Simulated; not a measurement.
# Charge state −1 of Zr_Sn in BaSnF6 (R-3), part 2 of 2

Aim: the structure, spin and electronic states of Zr_Sn in BaSnF6 (R-3) with charge −1. The model is a cell of 64 host atoms with 1 Sn taken out and 1 Zr put in.

Plane-wave PAW DFT, PBEsol; relaxation and single points of a defect supercell at fixed charge in a uniform background.

So far: Set-up; Geometry, PBEsol.

### 3. Single point on the relaxed structure

Level of this step: plane-wave PAW DFT, PBEsol; single point of a charged defect supercell on the structure relaxed with PBEsol.

This run also reports how far each state near the gap is spread, and the spin density at the nuclei.

Input file qm1_M1.point/input.yaml:

```yaml
crystal:
  checkpoint: "../qm1_M1.relax.run"
  host: checkpoint
total_charge: -1
basis:
  ecutwfc: 420
  xc_grid: 2
hamiltonian:
  xc: pbesol
kpoints:
  mp_grid: { grid: [1, 1, 1] }
magnetization:
  spin_polarized: true
  initial_magnetization: 1
  spin_locking: { lock_magnetization: hard }
scf:
  occupations: { method: fixed }
  max_iter: 60
output:
  forces: true
  eigenvalues: true
  charged_corrections:
    epsilon: [2.44, 2.44, 2.55]
    static_epsilon: [10.54, 10.54, 10.08]
    defect_position: [0.75, 0.75, 0.75]
  eigenstates: { localisation: true }
  populations: true
  efg: {}
  band_densities: [{ bands: [v1, v1] }, { bands: [c1, c1] }]
  write_density: true
  write_potential: true
  volumetric_format: npy
  elf: true
checkpoint:
  read: "../qm1_M1.relax.run"
  write: "../qm1_M1.point.run"
  compress: false
  write_wavefunctions: false
  write_every: 100000
```

Run with:

```bash
dft run input.yaml --threads 4 --pin off --max-ram 6594MiB --backend cpu --events-out ev --progress --plain --runs-dir out
```

Numbers of over 12 decimals in the logs are rounded to 6 here.

The log of the run:

```text
[...]
crystal.checkpoint: the structure is that of <dir>, a `relax` run, at its step 5: its result, under pbesol at a charge of -1 e; 64 atoms read, 0 with a starting moment; crystal.structure_sha256 for this input is
Zr, Sn, Ba: output.efg is read without spin–orbit coupling, which moves field gradients at and beside such atoms by some per cent and up to a factor of two; PAW files take it under magnetization.noncollinear and magnetization.spin_orbit
[...]
Crystal: 64 atoms, lattice volume = 935.830 Å³
Basis set: ecut = 420 eV, 18341 PW (Γ), exchange–correlation on 144×144×144 points (8 copies of the dense FFT grid, shifted against one another)
Bands: 328, of which v1, the nominal top of the filled ones, is band 264 counted from 1 (263 counted from 0)
Symmetry: 1 space group operations
[...]
k-points: 1
[...]
Stability of the state it starts from, as read at its close in the collinear treatment: not read negative (Ritz values of 1 − χ₀K, real part plus size of imaginary part, from 1.1 to 1.4, by its mixing steps under no symmetry); [...]
Starting moments: Σ|m| = 1 μB on 64 of 64 sites; this step starts from the density that it was given
[...]
SCF iter   1: F=—  HF=-131159.993681 eV  |F-HF|=—  |Δ(HF+E_count)|=         —  Δρ=7.42e-7 (↑7.18e-7 ↓7.42e-7)  dr2=1.23e-8  dr2_m=1.73e-11  M=1.000 μB ∫|m|=1.091 μB  β_m=0.30  ethr=7.39e-12  ⟨swp⟩=4.0  Hψ=1618  notcnv=0
[...]
SCF iter   2: F=-131159.993681 eV  HF=-131159.993681 eV  |F-HF|=5.97e-9  |Δ(HF+E_count)|=   3.55e-9  Δρ=5.02e-7 (↑4.90e-7 ↓5.02e-7)  dr2=6.77e-9  dr2_m=1.13e-11  M=1.000 μB ∫|m|=1.091 μB  ethr=2.34e-12  ⟨swp⟩=6.5  Hψ=3104  notcnv=0
SCF 1 converged in 2 iterations: F = -131159.993681 eV  dr2 = 6.77e-9
[...]
SCF converged after 2 iterations
[...]
Magnetization: 1.0000 μB (264.0000 up, 263.0000 down)
Absolute magnetization: 1.0381 μB (∫|ρ↑−ρ↓|, with the PAW one-centre terms)
[...]
Per-site moments (μB) at R_I (Å): [(0.00181701, 1.147568), (0.016882, 0.824368), (0.00772621, 0.824416), [... 61 left out ...]
Free energy (F): -131159.993681 eV
[...]
Internal energy: -131159.993681 eV  (E = F + TS)
E sigma→0 (E₀):  -131159.993681 eV
Fermi energy:    8.477250 (↑ 8.477250, ↓ 3.342792) eV
[...]
--- Forces (eV/Å), atoms counted from 1 ---
  atom   1  Ba     0.00137888    -0.00055225    -0.00158418
  atom   2  Sn     0.00079449    -0.00149312    -0.00256542
  [... 26 atoms left out ...]
  atom  29  F     -0.00751992     0.00088838    -0.00641424
  [... 13 atoms left out ...]
  atom  43  F     -0.00213244     0.00855761     0.00641734
  [... 10 atoms left out ...]
  atom  54  F      0.00551539     0.00680282    -0.00723103
  [... 3 atoms left out ...]
  atom  58  Zr    -0.00085407     0.00100012    -0.00051871
  atom  59  F     -0.00065746     0.00106594     0.00060487
  atom  60  F      0.00067335    -0.00018332    -0.00058850
  atom  61  F     -0.00036388    -0.00071774    -0.00004716
  atom  62  F     -0.00120584     0.00165321    -0.00098745
  atom  63  F      0.00142324    -0.00015262    -0.00010181
  atom  64  F      0.00202305     0.00032266     0.00160069
  max |Σ_I F_I| component: 6.24e-5 eV/Å
--- PAW observables at the nuclei: V_zz in 10²¹ V/m², potentials from the cell's mean, atoms counted from 1 ---
  [... 56 lines on atoms farther from the defect left out ...]
  atom  29  F  V_zz =   +11.000006   η = 0.3237   by run symmetry: allowed
            electrostatic potential = -738.510194 V   contact ρ = 3110.425648 e/Å³   contact ρ_s (e/Å³): all electrons +0.334307, valence +0.364064
  [... 26 lines on atoms farther from the defect left out ...]
  atom  43  F  V_zz =   +11.003421   η = 0.3234   by run symmetry: allowed
[...]
atom  54  F  V_zz =   +10.998782   η = 0.3238   by run symmetry: allowed
[...]
atom  58  Zr V_zz =    -7.052618   η = 0.0007   by run symmetry: allowed
[...]
atom  59  F  V_zz =    -2.706582   η = 0.6870   by run symmetry: allowed
[...]
atom  60  F  V_zz =    -2.704736   η = 0.6866   by run symmetry: allowed
[...]
atom  61  F  V_zz =    -2.704453   η = 0.6893   by run symmetry: allowed
[...]
atom  62  F  V_zz =    -2.702479   η = 0.6863   by run symmetry: allowed
[...]
atom  63  F  V_zz =    -2.704811   η = 0.6882   by run symmetry: allowed
[...]
atom  64  F  V_zz =    -2.705550   η = 0.6874   by run symmetry: allowed
[...]
F Makov-Payne    = n/a  (the rows are of the electrons' constant alone; dft place-levels tells what screens the charge)
[...]
--- Band table (eV) ---
[...]
--- Löwdin populations: 64 sites ---
  site symbol       q [e]    m [muB]
     0     Ba      8.2112     0.0297
     1     Sn     12.1136     0.0546
  [... 26 atoms left out ...]
    28      F      7.5755     0.0082
  [... 13 atoms left out ...]
    42      F      7.5754     0.0082
  [... 10 atoms left out ...]
    53      F      7.5754     0.0082
  [... 3 atoms left out ...]
    57     Zr     10.3613     0.0049
    58      F      7.5215     0.0010
    59      F      7.5215     0.0010
    60      F      7.5215     0.0010
    61      F      7.5215     0.0010
    62      F      7.5216     0.0010
    63      F      7.5216     0.0010
  spilling = 0.005421 (of n_electrons = 527.000000)
--- Band densities, each state counted as filled ---
  window                                       electrons  max residual (eV)  cut levels
  bands: [v1, v1]                    1.000000 + 1.000000             1.3e-5           0
  bands: [c1, c1]                    1.000000 + 1.000000             7.6e-5           0
```

The job ended after 9.7 s (4 threads of AMD EPYC 9R45, shared host; peak memory 2 GiB; 34 s of CPU time).

From eigenstates.tsv, first k-point; energies on the run's zero. The participation number counts the atoms that a state is spread over, of 64; bands count from 0.

| spin | band | energy (eV) | occupation | participation | largest share on | share |
| --- | --- | --- | --- | --- | --- | --- |
| down | 257 | 3.203 | 1.00 | 28.5 | F3 | 0.06 |
| down | 258 | 3.220 | 1.00 | 35.2 | F11 | 0.04 |
| down | 259 | 3.258 | 1.00 | 27.6 | F4 | 0.07 |
| down | 260 | 3.292 | 1.00 | 28.0 | F24 | 0.05 |
| down | 261 | 3.292 | 1.00 | 28.0 | F12 | 0.06 |
| down | 262 | 3.343 | 1.00 | 43.6 | F24 | 0.03 |
| down | 263 | 8.535 | 0.00 | 46.6 | Sn2 | 0.04 |
| down | 264 | 9.499 | 0.00 | 9.5 | Sn2 | 0.26 |
| down | 265 | 9.524 | 0.00 | 20.4 | Sn26 | 0.12 |
| down | 266 | 9.524 | 0.00 | 20.5 | Sn42 | 0.15 |
| down | 267 | 9.551 | 0.00 | 19.9 | Sn34 | 0.14 |
| up | 258 | 3.211 | 1.00 | 34.9 | F11 | 0.05 |
| up | 259 | 3.249 | 1.00 | 27.8 | F4 | 0.07 |
| up | 260 | 3.282 | 1.00 | 28.0 | F24 | 0.05 |
| up | 261 | 3.282 | 1.00 | 28.0 | F12 | 0.06 |
| up | 262 | 3.333 | 1.00 | 43.9 | F24 | 0.03 |
| up | 263 | 8.477 | 1.00 | 46.6 | Sn2 | 0.04 |
| up | 264 | 9.440 | 0.00 | 9.5 | Sn2 | 0.26 |
| up | 265 | 9.466 | 0.00 | 19.5 | Sn50 | 0.12 |
| up | 266 | 9.467 | 0.00 | 19.8 | Sn42 | 0.16 |
| up | 267 | 9.491 | 0.00 | 19.2 | Sn34 | 0.15 |
| up | 268 | 9.492 | 0.00 | 18.8 | Sn10 | 0.15 |

Under PBEsol at the zone centre alone, the highest filled state is spin up, spread over 47 of 64 atoms, and the lowest empty one, 0.06 eV above it, is spin down, spread over 47 of 64 atoms.

Valence electrons by atom (Löwdin), nearest atoms first, with the excess over far atoms of the same element, which can also hold differences between inequivalent host sites (the log counts sites from 0):

| atom | distance from the centre (Å) | electrons | excess |
| --- | --- | --- | --- |
| Zr58 | 0.01 | 10.361 | - |
| F64 | 2.00 | 7.522 | -0.054 |
| F60 | 2.00 | 7.521 | -0.054 |
| F59 | 2.01 | 7.522 | -0.054 |
| F63 | 2.01 | 7.522 | -0.054 |
| F62 | 2.01 | 7.521 | -0.054 |
| F61 | 2.02 | 7.521 | -0.054 |
| F54 | 3.61 | 7.575 | 0.000 |

The atoms' spheres hold 0.45 of the 1 μB, none over 0.02 μB.

Isotropic hyperfine couplings from the contact spin densities (Fermi contact term with core polarisation, no dipolar part), the largest:

| atom | isotope | distance from the centre (Å) | contact spin density (e/Å³) | A (MHz) |
| --- | --- | --- | --- | --- |
| Sn2 | 119Sn | 7.35 | 13.3 | -3310.3 |
| Sn50 | 119Sn | 4.93 | 13.2 | -3277.7 |
| Sn26 | 119Sn | 4.93 | 13.2 | -3273.3 |
| Sn42 | 119Sn | 4.94 | 13.2 | -3272.7 |
| Sn34 | 119Sn | 6.51 | 12.9 | -3199.8 |
| Sn18 | 119Sn | 6.51 | 12.9 | -3198.2 |
| Sn10 | 119Sn | 6.51 | 12.9 | -3194.0 |
| F19 | 19F | 6.49 | 0.355 | 221.3 |
| F37 | 19F | 6.49 | 0.355 | 221.2 |
| F40 | 19F | 6.49 | 0.355 | 221.2 |

Spin density in the ac plane at fractional y = 0.750, through the centre, with atoms of Sn and F and Zr within 0.45 Å of it.

Ten even steps from '0' (-1.95 × 1e-2 e/Å³) to '9' (1.29 × 1e-2 e/Å³), each cell a mean:
```
6666666666666666666666666666
6666666666666666666666666556
6666666666696666666666665555
6666678886697566666666666555
6666787677666666666666666666
6666882058766666666666666666
6666784368766666666666666666
6667678887666666566666666666
6689667776666665556666666666
6666666666666665556666666666
6666666666666666666666666666
6666666666666666666666666666
6666666666666666666666666666
6666666666666666666666666666
6666666766686666666666666866
6666678886697566666788866975
6666787677666666667876776666
6666882058766666668820587666
6666784368766666667843687666
6677678887666666776788876666
6689667776666666996677766666
6666666666666666666666666666
6666666666666666666666666666
6666666666666666666666666666
```
Columns run along a (9.9 Å), rows up along c (9.9 Å). Atoms in or near the plane, at fractional coordinates: Sn at (0.25, 0.25), F at (0.42, 0.37), F at (0.08, 0.13), Sn at (0.25, 0.75), F at (0.42, 0.87), F at (0.08, 0.63), Sn at (0.75, 0.25), F at (0.92, 0.37), F at (0.58, 0.13), Zr at (0.75, 0.75), F at (0.92, 0.87), F at (0.58, 0.63).

ELF in the ac plane at fractional y = 0.750, through the centre, with atoms of Sn and F and Zr within 0.45 Å of it. It is the smooth field of the valence electrons, not physical close to the nuclei.

Ten even steps from '_' (0.00) to '@' (0.81), each cell a mean:
```
..__________________::++**==..__________________::++**==
**..____..::::..__::##@@@@@@++..____..::::..__::##@@@@@@
##..____..::::....==%%@@@@@@##::____..::..____==@@@@@@@@
**..____....::::::--%%@@@@@@**..______..--++==::##@@@@@@
::______..::......::==####**::______..**@@@@@@++--##%%**
______..::..______::..::::..________--@@**--%%%%..::::..
..==++==::..____..::..______..==++----@@##**@@**..______
**@@@@%%==::::::::..______..**@@@@%%--++%%%%**..______..
@@@@%%@@##::........______--%%@@@@@@##::........______--
%%@@@@@@**..__..::::..____--@@@@@@@@##..__..::::..____--
++%%%%##--____......______..++%%%%##--____..::..______..
__::::..______________________::::..____________________
..__________________::++**==..__________________::++**==
++..____..::::..__::##@@@@@@++..____..::::..__::##@@@@@@
##..____..::::....==%%@@@@@@##..____..::::....==%%@@@@@@
**..____....::::::--%%@@@@@@**..____....::::::--%%@@@@@@
::______..::......::==####**::______..::......::==####**
______..::..______::..::::..______..::..______::..::::..
..==++==::..____..::..______..==++==::..____..::..______
**@@@@%%==::::::::..______..**@@@@%%==::::::::..______..
@@@@@@@@##::........______--@@@@%%@@##::........______--
%%@@@@@@**..__..::::..____--%%@@@@@@**..__..::::..____--
++%%%%##--____......______..++%%%%##--____......______..
__..::..______________________::--..____________________
```
Columns run along a (9.9 Å), rows up along c (9.9 Å). Atoms in or near the plane, at fractional coordinates: Sn at (0.25, 0.25), F at (0.42, 0.37), F at (0.08, 0.13), Sn at (0.25, 0.75), F at (0.42, 0.87), F at (0.08, 0.63), Sn at (0.75, 0.25), F at (0.92, 0.37), F at (0.58, 0.13), Zr at (0.75, 0.75), F at (0.92, 0.87), F at (0.58, 0.63).

Electrostatic potential energy in the ac plane at fractional y = 0.750, through the centre, with atoms of Sn and F and Zr within 0.45 Å of it. With pseudopotentials it is smooth inside the atoms' cores, unlike the true potential.

Ten even steps from '_' (-32 eV) to '@' (12 eV), each cell a mean:
```
@@@@@@@@@@@@@@@@@@@@@@@@@@@@@@@@@@@@@@@@@@@@@@@@@@@@@@@@
@@@@@@@@@@@@@@@@@@@@@@**==##@@@@@@@@@@@@@@@@@@@@%%++==##
@@@@@@@@@@@@%%%%%%%%++____--@@@@@@@@@@%%%%%%%%%%++____==
@@@@@@@@%%##++++++**++..::**@@@@@@@@%%##++====**++::::**
@@@@@@%%##==**%%**==####%%@@@@@@@@%%##--______--####%%@@
@@@@@@%%++**@@@@@@==**%%@@@@@@@@@@%%++________..**%%@@@@
@@@@@@%%++**@@@@##==##@@@@@@@@@@@@%%++________--##%%@@@@
@@##==++**==++++++**%%@@@@@@@@##==++**--....--**%%@@@@@@
%%::__..####****##%%@@@@@@@@%%::__..####****##%%@@@@@@@@
%%--..==%%@@@@@@@@@@@@@@@@@@%%--..==%%@@%%%%@@@@@@@@@@@@
@@%%%%@@@@@@@@@@@@@@@@@@@@@@@@%%%%@@@@@@@@@@@@@@@@@@@@@@
@@@@@@@@@@@@@@@@@@@@@@@@@@@@@@@@@@@@@@@@@@@@@@@@@@@@@@@@
@@@@@@@@@@@@@@@@@@@@@@@@@@@@@@@@@@@@@@@@@@@@@@@@@@@@@@@@
@@@@@@@@@@@@@@@@@@@@@@**++##@@@@@@@@@@@@@@@@@@@@@@**==##
@@@@@@@@@@@@%%%%%%%%**..__==@@@@@@@@@@@@%%%%%%%%++____==
@@@@@@@@%%##++++++**++..::**@@@@@@@@%%##++++++**++..::**
@@@@@@%%##==**%%**==####%%@@@@@@@@%%##==**%%**==####%%@@
@@@@@@%%++**@@@@@@==**%%@@@@@@@@@@%%++**@@@@@@==**%%@@@@
@@@@@@%%++**@@@@##==##@@@@@@@@@@@@%%++**@@@@##==##@@@@@@
@@##==++**==++++++**%%@@@@@@@@##==++**==++++++**%%@@@@@@
%%::__..####****##%%@@@@@@@@%%::__..####****##%%@@@@@@@@
%%--..==%%@@@@@@@@@@@@@@@@@@%%--..==%%@@@@@@@@@@@@@@@@@@
@@%%%%@@@@@@@@@@@@@@@@@@@@@@@@%%%%@@@@@@@@@@@@@@@@@@@@@@
@@@@@@@@@@@@@@@@@@@@@@@@@@@@@@@@@@@@@@@@@@@@@@@@@@@@@@@@
```
Columns run along a (9.9 Å; values clipped at the 3rd and 97th percentile), rows up along c (9.9 Å). Atoms in or near the plane, at fractional coordinates: Sn at (0.25, 0.25), F at (0.42, 0.37), F at (0.08, 0.13), Sn at (0.25, 0.75), F at (0.42, 0.87), F at (0.08, 0.63), Sn at (0.75, 0.25), F at (0.92, 0.37), F at (0.58, 0.13), Zr at (0.75, 0.75), F at (0.92, 0.87), F at (0.58, 0.63).

From the caveats of place-levels on the PBEsol run of this state at the zone centre alone, each cut to its opening words:

- charge −1 (1 μB): how wide its charge is, is not read beside other atoms or cores, and a band state would take no correction
- charge −1 (1 μB): its only k-point is the zone centre, where a defect's energies can be off by tenths of an eV or more
- charge −1 (1 μB): its sublattices stand up to 0.0298 Å off the host's, which by the two runs' forces adds about +0.01 eV to its energy against the host's, and moves the band [...]
- charge −1 (1 μB): its displacements don't fall off away from the defect: farther atoms stand 0.028 Å off the host's places
- charge −1 (1 μB): flagged: stability check not made

### 4. Summary of results

| Item | Value |
| --- | --- |
| charge | −1 |
| total moment | 1.00 μB, locked in the input |
| energy gained in the first finished relaxation of this state as set up | 0.73 eV, from the randomly displaced start |
| largest displacement from the ideal sites | 0.03 Å |
| neighbours of Zr58 | F 2.01, F 2.01, F 2.01, F 2.01, F 2.01, F 2.01 Å |
| move of Zr58 off its site | 0.00 Å |
| highest filled state at the first k-point | spin up, spread over 47 of 64 atoms |
| lowest empty state at the first k-point | 0.06 eV above it, spin down, spread over 47 of 64 atoms |

At charge −1 the cell relaxes by 0.73 eV from its start (a figure that depends in part on that start) in its first finished relaxation; after the last one (PBEsol) atoms stand up to 0.03 Å from the ideal sites; at the first k-point the highest filled state is spread over 47 of 64 atoms and the lowest empty one lies 0.06 eV above it. place-levels (PBEsol) holds charge −1 at 1 μB, and puts (0/−1) at 5.35 eV above the valence top, with a gap of 5.25 eV. The energy fell by 0.727 eV from the randomly displaced start; against the sites as typed, F16 ends farthest off, by 0.03 Å, once the mean shift is taken out. Under PBEsol the spin or a carrier reads as spread out; as far as it is, those hyperfine couplings shrink as the cell grows and aren't those of a centre alone. Limits: sampling at the zone centre alone can move energies of charged and open-shell states by tenths of an eV or more in cells of this size; PBEsol makes the gap too small and tends to spread out bound carriers; spin–orbit coupling, which can matter with heavy atoms, is left out.

[Logs are printed without paths, hosts, clocks, repeated set-up lines and the standing remarks that a program may print on its own settings, such as how far it seeks lower states.]

[Hosts, paths, dates, database ids (printed as entryN), source tags and the programs' standing remarks are cut or masked in the printed files.]

[A defect's name tells the site on which it was built; relaxed atoms can leave that site.]

[For some hosts the program warned that the k-mesh of the response run may be too coarse for force constants and the static dielectric constant; such warnings are not shown here.]
